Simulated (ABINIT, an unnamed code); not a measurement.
# Converging GW for ZnSiAs2 (I-42d) in ABINIT

Aim: raise bands and screening cutoff together for ZnSiAs2 (I-42d) and follow gap and time.

Calculated with ABINIT 10.8.3; LDA and many-body steps on it, plane waves.

### 1. Starting point

Symmetry: I-42d, No. 122, tetragonal system. The conventional cell has a = 5.607 Å, b = 5.607 Å, c = 10.939 Å, α = 90.00°, β = 90.00°, γ = 90.00°. Zn has 4 As at 2.45 Å nearest. Nearest to Si lie 4 As at 2.37 Å. Nearest to As lie 2 Si at 2.37 Å and 2 Zn at 2.45 Å. Farther neighbours are not listed.

Structure file:

```cif
data_structure
_symmetry_space_group_name_H-M 'P 1'
_symmetry_Int_Tables_number 1
_cell_length_a 6.7552
_cell_length_b 6.7552
_cell_length_c 6.7552
_cell_angle_alpha 130.960
_cell_angle_beta 130.960
_cell_angle_gamma 71.877
_cell_volume 171.95
loop_
_atom_site_label
_atom_site_type_symbol
_atom_site_fract_x
_atom_site_fract_y
_atom_site_fract_z
_atom_site_occupancy
Zn1 Zn 0.00000 0.00000 0.00000 1
Zn2 Zn 0.75000 0.25000 0.50000 1
Si3 Si 0.50000 0.50000 0.00000 1
Si4 Si 0.25000 0.75000 0.50000 1
As5 As 0.87500 0.86221 0.48721 1
As6 As 0.13779 0.62500 0.01279 1
As7 As 0.61221 0.12500 0.98721 1
As8 As 0.37500 0.38779 0.51279 1
```

The cell and positions are those that the Materials Project relaxed with its own functionals (PBE, PBE+U or r2SCAN), kept fixed.

### 2. Empty states on the mesh, 2×2×2 mesh, 383 bands

This step: ABINIT 10.8.3; DFT, LDA, plane waves, norm-conserving pseudopotentials.

The sums over transitions need many empty states on a uniform mesh; this step solves for them.

Contents of run.abi:

```
acell 3*1.0 Angstrom
rprim 
  -2.803481440100 2.803481440100 5.469340040600
  2.803481440100 -2.803481440100 5.469340040600
  2.803481440100 2.803481440100 -5.469340040600
ntypat 3
znucl 30 14 33
natom 8
typat 1 1 2 2 3 3 3 3
xred 
  0.000000000000 0.000000000000 0.000000000000
  0.750000000000 0.250000000000 0.500000000000
  0.500000000000 0.500000000000 0.000000000000
  0.250000000000 0.750000000000 0.500000000000
  0.875000000000 0.862208280000 0.487208280000
  0.137791720000 0.625000000000 0.012791720000
  0.612208280000 0.125000000000 0.987208280000
  0.375000000000 0.387791720000 0.512791720000
pp_dirpath "pseudos"
pseudos "Zn.upf, Si.upf, As.upf"
ecut 44
ngkpt 2 2 2
nshiftk 1
shiftk 0 0 0
kptopt 1
chksymbreak 0
iscf -2
irdden 1
istwfk *1
nband 383
nbdbuf 34
tolwfr 1e-09
nstep 60
prtvol 0
indata_prefix "in"
outdata_prefix "out"
tmpdata_prefix "tmp"
```

The run is started by

```bash
> OMP_NUM_THREADS=4 mpirun -n 4 abinit run.abi > log
```

Numbers of over 12 decimals in the logs are rounded to 6 here.

Output:

```text
.Version 10.8.3 of ABINIT. v10.8.2 released Aug 2026.

 Symmetries : space group I-4 2 d (#122); Bravais tI (body-center tetrag.)
[... echo of the input left out ...]
== DATASET  1 ==================================================================
-   mpi_nproc: 4, omp_nthreads: 4 (-1 if OMP is not activated)

--- !DatasetInfo
iteration_state: {dtset: 1, }
dimensions: {natom: 8, nkpt: 4, mband: 383, nsppol: 1, nspinor: 1, nspden: 1, mpw: 16202, }
cutoff_energies: {ecut:  44.0, pawecutdg:  -1.0, }
[...]
2.91331    2.91617    2.91837    2.91837    2.93236    2.94939    2.95978    2.97608
   2.97608    2.97853    2.99422    2.99424    2.99517    3.00232    3.00959    3.02545
   3.03234    3.03309    3.04021    3.04179    3.04549    3.04887    3.05250
 prteigrs : prtvol=0 or 1, do not print more k-points.

== END DATASET(S) ==============================================================
================================================================================

 -outvars: echo values of variables after computation  --------
            nband         383
             nkpt           4
          spgroup         122
 [... the other variables as echoed above ...]

 Calculation completed.
```

Elapsed: 4.1 min, on 4 MPI ranks of Arm Neoverse V1, shared host; peak memory 0.93 GiB; 38 min of CPU time.

Numbers from this step:

```
gap                                                           : 0.9334 eV
k of the valence top                                          : 0, 0, 0
k of the conduction bottom                                    : 0, 0, 0
least direct gap                                              : 0.9334 eV
k points computed                                             : 4
lowest point of the top converged band, above the valence top : 71.1553 eV
```

On this mesh the gap is 0.933 eV.

The density comes from a self-consistent run that is not shown.

### 3. Screening, 2×2×2 mesh, 104 bands, screening to 62.6 eV

The RPA dielectric matrix is built and inverted for each q.

This step: RPA screening on LDA, plane waves, norm-conserving pseudopotentials.

run.abi, as its differences from that of step 2:

```diff
@@ -26,10 +26,11 @@
 chksymbreak 0
-iscf -2
-irdden 1
 istwfk *1
-nband 383
-nbdbuf 34
-tolwfr 1e-09
-nstep 60
-prtvol 0
+occopt 1
+irdwfk 1
+optdriver 3
+nband 104
+ecuteps 2.3
+inclvkb 2
+awtr 1
+symchi 1
 indata_prefix "in"
@@ -37 +38,2 @@
 tmpdata_prefix "tmp"
+gwmem 10
```

The run is started by

```bash
> OMP_NUM_THREADS=2 mpirun -n 8 abinit run.abi > log
```

Output:

```text
.Version 10.8.3 of ABINIT. v10.8.2 released Aug 2026.

 Symmetries : space group I-4 2 d (#122); Bravais tI (body-center tetrag.)
[... echo of the input left out ...]
== DATASET  1 ==================================================================
-   mpi_nproc: 8, omp_nthreads: 2 (-1 if OMP is not activated)

--- !DatasetInfo
iteration_state: {dtset: 1, }
dimensions: {natom: 8, nkpt: 4, mband: 104, nsppol: 1, nspinor: 1, nspden: 1, mpw: 16202, }
cutoff_energies: {ecut:  44.0, pawecutdg:  -1.0, }
electrons: {nelect:   1.40000000E+02, charge:   0.00000000E+00, occopt:   1.00000000E+00, tsmear:   1.00000000E-02, }

 SCREENING: Calculation of the susceptibility and dielectric matrices

 Based on a program developped by R.W. Godby, V. Olevano, G. Onida, and L. Reining.
 Incorporated in ABINIT by V. Olevano, G.-M. Rignanese, and M. Torrent.
.Using double precision arithmetic ; gwpc =  8

[... cell and pseudopotentials left out ...]
--------------------------------------------------------------------------------

 ==== K-mesh for the wavefunctions ====
 Number of points in the irreducible wedge :     4
[... list of points left out ...]
 Together with  8 symmetry operations and time-reversal symmetry
 yields     8 points in the full Brillouin Zone.

 ==== Q-mesh for the screening function ====
 Number of points in the irreducible wedge :     4
[... list of points left out ...]
 Together with  8 symmetry operations and time-reversal symmetry
 yields     8 points in the full Brillouin Zone.

 setmesh: FFT mesh size selected  =   120x  120x  120
          total number of points  =      1728000

 vcoul_init : cutoff-mode = AUXILIARY_FUNCTION
 q-points for optical limit:   1
     1)      0.000010    0.000020    0.000030

- screening: taking advantage of time-reversal symmetry
- Maximum band index for partially occupied states nbvw = 70
- Remaining bands to be divided among processors   nbcw = 34
- Number of bands treated by each node ~4

 Number of electrons calculated from density =  140.0000; Expected =  140.0000
 average of density, n =  0.120654
 r_s =    1.2554
 omega_plasma =   33.5063 [eV]

 calculating chi0 at frequencies [eV] :
  1    0.000000E+00    0.000000E+00
  2    0.000000E+00    3.350628E+01

--------------------------------------------------------------------------------
  q-point number  1        q = ( 0.000000, 0.000000, 0.000000) [r.l.u.]
--------------------------------------------------------------------------------
[... chi0 elements left out ...]
 For q-point:  0.000010 0.000020 0.000030
  dielectric constant =  42.4311
  dielectric constant without local fields =  45.8095

  Average fulfillment of the sum rule on Im[epsilon] for q-point    1 :     12.75  [%]
[... wings left out ...]
  q-point number  2        q = ( 0.500000, 0.000000, 0.000000) [r.l.u.]
--------------------------------------------------------------------------------
[... chi0 elements left out ...]
  Average fulfillment of the sum rule on Im[epsilon] for q-point    2 :     16.41  [%]

 [... 2 further q-points ...]
```

Run time: 8.3 min. Hardware: 8 MPI ranks; peak memory 4.2 GiB; 73 min of CPU time.

This step gave:

```
ε∞ with local fields, on this mesh, along the program's q direction : 42.43
the same without local fields                                       : 45.81
plasma frequency                                                    : 33.51 eV
plane waves in the screening matrix                                 : 187
```

Local fields lower ε∞ by 7 %. On a Γ-centred mesh this coarse the value itself is usually too large, while a short band sum pulls it down.

### 4. 104 bands, 62.6 eV

The self-energy is evaluated for the states that the input lists, and the levels follow from it, in one-shot runs by the linearised quasiparticle equation.

This step: G0W0 on LDA, plane waves, norm-conserving pseudopotentials.

run.abi, as its differences from that of step 3:

```diff
@@ -29,8 +29,15 @@
 irdwfk 1
-optdriver 3
+optdriver 4
 nband 104
+gwcalctyp 0
+ecutsigx 44
+symsigma 1
+nkptgw 1
+kptgw 
+  0.0000000000 0.0000000000 0.0000000000
+bdgw 
+  68 72
 ecuteps 2.3
-inclvkb 2
-awtr 1
-symchi 1
+irdscr 1
+ppmodel 1
 indata_prefix "in"
@@ -38,2 +45,2 @@
 tmpdata_prefix "tmp"
-gwmem 10
+gwmem 00
```

The run is started by

```bash
> OMP_NUM_THREADS=1 mpirun -n 16 abinit run.abi > log
```

Output:

```text
.Version 10.8.3 of ABINIT. v10.8.2 released Aug 2026.

 Symmetries : space group I-4 2 d (#122); Bravais tI (body-center tetrag.)
[... echo of the input left out ...]
== DATASET  1 ==================================================================
-   mpi_nproc: 16, omp_nthreads: 1 (-1 if OMP is not activated)

--- !DatasetInfo
iteration_state: {dtset: 1, }
dimensions: {natom: 8, nkpt: 4, mband: 104, nsppol: 1, nspinor: 1, nspden: 1, mpw: 16202, }
cutoff_energies: {ecut:  44.0, pawecutdg:  -1.0, }
electrons: {nelect:   1.40000000E+02, charge:   0.00000000E+00, occopt:   1.00000000E+00, tsmear:   1.00000000E-02, }

 SIGMA: Calculation of the GW corrections

 Based on a program developped by R.W. Godby, V. Olevano, G. Onida, and L. Reining.
 Incorporated in ABINIT by V. Olevano, G.-M. Rignanese, and M. Torrent.
.Using double precision arithmetic ; gwpc =  8

[... cell and pseudopotentials left out ...]
--------------------------------------------------------------------------------

 ==== K-mesh for the wavefunctions ====
 Number of points in the irreducible wedge :     4
[... list of points left out ...]
 Together with  8 symmetry operations and time-reversal symmetry
 yields     8 points in the full Brillouin Zone.

 ==== Q-mesh for screening function ====
 Number of points in the irreducible wedge :     4
[... list of points left out ...]
 Together with  8 symmetry operations and time-reversal symmetry
 yields     8 points in the full Brillouin Zone.

 vcoul_init : cutoff-mode = AUXILIARY_FUNCTION
 q-points for optical limit:   1
     1)      0.000010    0.000020    0.000030
 setmesh: FFT mesh size selected  =   180x  180x  180
          total number of points  =      5832000

 Number of electrons calculated from density =  140.0000; Expected =  140.0000
 average of density, n =  0.120654
 r_s =    1.2554
 omega_plasma =   33.5063 [eV]

 === KS Band Gaps ===
  >>>> For spin  1
   Minimum direct gap =   0.9333 [eV], located at k-point      :   0.0000  0.0000  0.0000
   Fundamental gap    =   0.9333 [eV], Top of valence bands at :   0.0000  0.0000  0.0000
                                       Bottom of conduction at :   0.0000  0.0000  0.0000
 SIGMA fundamental parameters:
 PLASMON POLE MODEL  1
 number of plane-waves for SigmaX                16159
 number of plane-waves for SigmaC and W            187
 number of plane-waves for wavefunctions         16159
 number of bands                                   104
 number of independent spin polarizations            1
 number of spinorial components                      1
 number of k-points in IBZ                           4
 number of q-points in IBZ                           4
 number of symmetry operations                       8
 number of k-points in BZ                            8
 number of q-points in BZ                            8
 number of frequencies for dSigma/dE                 9
 frequency step for dSigma/dE [eV]                0.25
 number of omega for Sigma on real axis              0
 max omega for Sigma on real axis  [eV]           0.00
 zcut for avoiding poles [eV]                     0.10

 EPSILON^-1 parameters (SCR file):
 dimension of the eps^-1 matrix on file            187
 dimension of the eps^-1 matrix used               187
 number of plane-waves for wavefunctions         16159
 number of bands                                   104
 number of q-points in IBZ                           4
 number of frequencies                               2
 number of real frequencies                          1
 number of imag frequencies                          1

 matrix elements of self-energy operator (all in [eV])

 Perturbative Calculation

--- !SelfEnergy_ee
iteration_state: {dtset: 1, }
kpoint     : [   0.000,    0.000,    0.000, ]
spin       : 1
KS_gap     :    0.933
QP_gap     :    1.680
Delta_QP_KS:    0.746
data: !SigmaeeData |
     Band     E0 <VxcDFT>   SigX SigC(E0)      Z dSigC/dE  Sig(E)    E-E0       E
       68   4.998 -14.656 -15.466   2.270   0.809  -0.236 -13.474   1.181   6.179
       69   4.998 -14.656 -15.466   2.270   0.809  -0.236 -13.474   1.181   6.179
       70   5.130 -14.679 -15.537   2.299   0.809  -0.236 -13.513   1.166   6.296
       71   6.064 -14.129  -9.281  -2.486   0.809  -0.235 -12.217   1.912   7.976
       72   6.202 -10.237  -6.163  -2.601   0.818  -0.222  -9.032   1.205   7.407

== END DATASET(S) ==============================================================
================================================================================

 -outvars: echo values of variables after computation  --------
           etotal      0.0000000000E+00
            nband         104
             nkpt           4
          spgroup         122
 [... the other variables as echoed above ...]

 Calculation completed.
```

The job ended after 39 s (16 MPI ranks; peak memory 19 GiB).

Numbers from this step:

```
G0W0 gap on the points computed              : 1.111 eV
starting gap on the mesh                     : 0.9334 eV
k of the valence top                         : 0, 0, 0
k of the conduction bottom                   : 0, 0, 0
Z at the valence top                         : 0.809
Z at the conduction bottom                   : 0.818
least direct G0W0 gap on the computed points : 1.111 eV
```

The gap on the mesh goes from 0.93 eV to 1.11 eV, a correction of +0.18 eV.

### 5. Screening, 2×2×2 mesh, 183 bands, screening to 114.3 eV

This step: RPA screening on LDA, plane waves, norm-conserving pseudopotentials.

run.abi, as its differences from that of step 4:

```diff
@@ -29,15 +29,8 @@
 irdwfk 1
-optdriver 4
-nband 104
-gwcalctyp 0
-ecutsigx 44
-symsigma 1
-nkptgw 1
-kptgw 
-  0.0000000000 0.0000000000 0.0000000000
-bdgw 
-  68 72
-ecuteps 2.3
-irdscr 1
-ppmodel 1
+optdriver 3
+nband 183
+ecuteps 4.2
+inclvkb 2
+awtr 1
+symchi 1
 indata_prefix "in"
@@ -45,2 +38,2 @@
 tmpdata_prefix "tmp"
-gwmem 00
+gwmem 10
```

Output:

```text
.Version 10.8.3 of ABINIT. v10.8.2 released Aug 2026.

 Symmetries : space group I-4 2 d (#122); Bravais tI (body-center tetrag.)
[... echo of the input left out ...]
== DATASET  1 ==================================================================
-   mpi_nproc: 16, omp_nthreads: 1 (-1 if OMP is not activated)

--- !DatasetInfo
iteration_state: {dtset: 1, }
dimensions: {natom: 8, nkpt: 4, mband: 183, nsppol: 1, nspinor: 1, nspden: 1, mpw: 16202, }
cutoff_energies: {ecut:  44.0, pawecutdg:  -1.0, }
electrons: {nelect:   1.40000000E+02, charge:   0.00000000E+00, occopt:   1.00000000E+00, tsmear:   1.00000000E-02, }

 SCREENING: Calculation of the susceptibility and dielectric matrices

 Based on a program developped by R.W. Godby, V. Olevano, G. Onida, and L. Reining.
 Incorporated in ABINIT by V. Olevano, G.-M. Rignanese, and M. Torrent.
.Using double precision arithmetic ; gwpc =  8

[... cell and pseudopotentials left out ...]
--------------------------------------------------------------------------------

 ==== K-mesh for the wavefunctions ====
 Number of points in the irreducible wedge :     4
[... list of points left out ...]
 Together with  8 symmetry operations and time-reversal symmetry
 yields     8 points in the full Brillouin Zone.

 ==== Q-mesh for the screening function ====
 Number of points in the irreducible wedge :     4
[... list of points left out ...]
 Together with  8 symmetry operations and time-reversal symmetry
 yields     8 points in the full Brillouin Zone.

 setmesh: FFT mesh size selected  =   120x  120x  120
          total number of points  =      1728000

 vcoul_init : cutoff-mode = AUXILIARY_FUNCTION
 q-points for optical limit:   1
     1)      0.000010    0.000020    0.000030

- screening: taking advantage of time-reversal symmetry
- Maximum band index for partially occupied states nbvw = 70
- Remaining bands to be divided among processors   nbcw = 113
- Number of bands treated by each node ~7

 Number of electrons calculated from density =  140.0000; Expected =  140.0000
 average of density, n =  0.120654
 r_s =    1.2554
 omega_plasma =   33.5063 [eV]

 calculating chi0 at frequencies [eV] :
  1    0.000000E+00    0.000000E+00
  2    0.000000E+00    3.350628E+01

--------------------------------------------------------------------------------
  q-point number  1        q = ( 0.000000, 0.000000, 0.000000) [r.l.u.]
--------------------------------------------------------------------------------
[... chi0 elements left out ...]
 For q-point:  0.000010 0.000020 0.000030
  dielectric constant =  42.4985
  dielectric constant without local fields =  45.8656

  Average fulfillment of the sum rule on Im[epsilon] for q-point    1 :     24.06  [%]
[... wings left out ...]
  q-point number  2        q = ( 0.500000, 0.000000, 0.000000) [r.l.u.]
--------------------------------------------------------------------------------
[... chi0 elements left out ...]
  Average fulfillment of the sum rule on Im[epsilon] for q-point    2 :     25.83  [%]

 [... 2 further q-points ...]
```

The job ended after 15 min (16 MPI ranks; peak memory 8.4 GiB).

Numbers from this step:

* ε∞ with local fields, on this mesh, along the program's q direction: 42.50
* the same without local fields: 45.87
* plasma frequency: 33.51 eV
* plane waves in the screening matrix: 461

[end of part 1 of 2]

[Paths, hosts, dates, memory and timing lines, banners, echoed tables and standing remarks are left out of the program output.]

[Logs are printed without paths, hosts, clocks, repeated set-up lines and the standing remarks that a program may print on its own settings, such as how far it seeks lower states.]

[Runs of the session that timed out or met a known fault of the program may be left out.]

[Hosts, paths, dates, database ids (printed as entryN), source tags and the programs' standing remarks are cut or masked in the printed files.]

[G0W0 gaps are taken among the corrected bands and points alone; a level outside them can change the order at an edge.]

[Where the unnamed code stands beside ABINIT at settings called matched, ABINIT's density can come from a denser mesh and the files from another edition; pairs whose starting gaps differed by over 0.03 eV were left out, so agreement reads better than it is.]
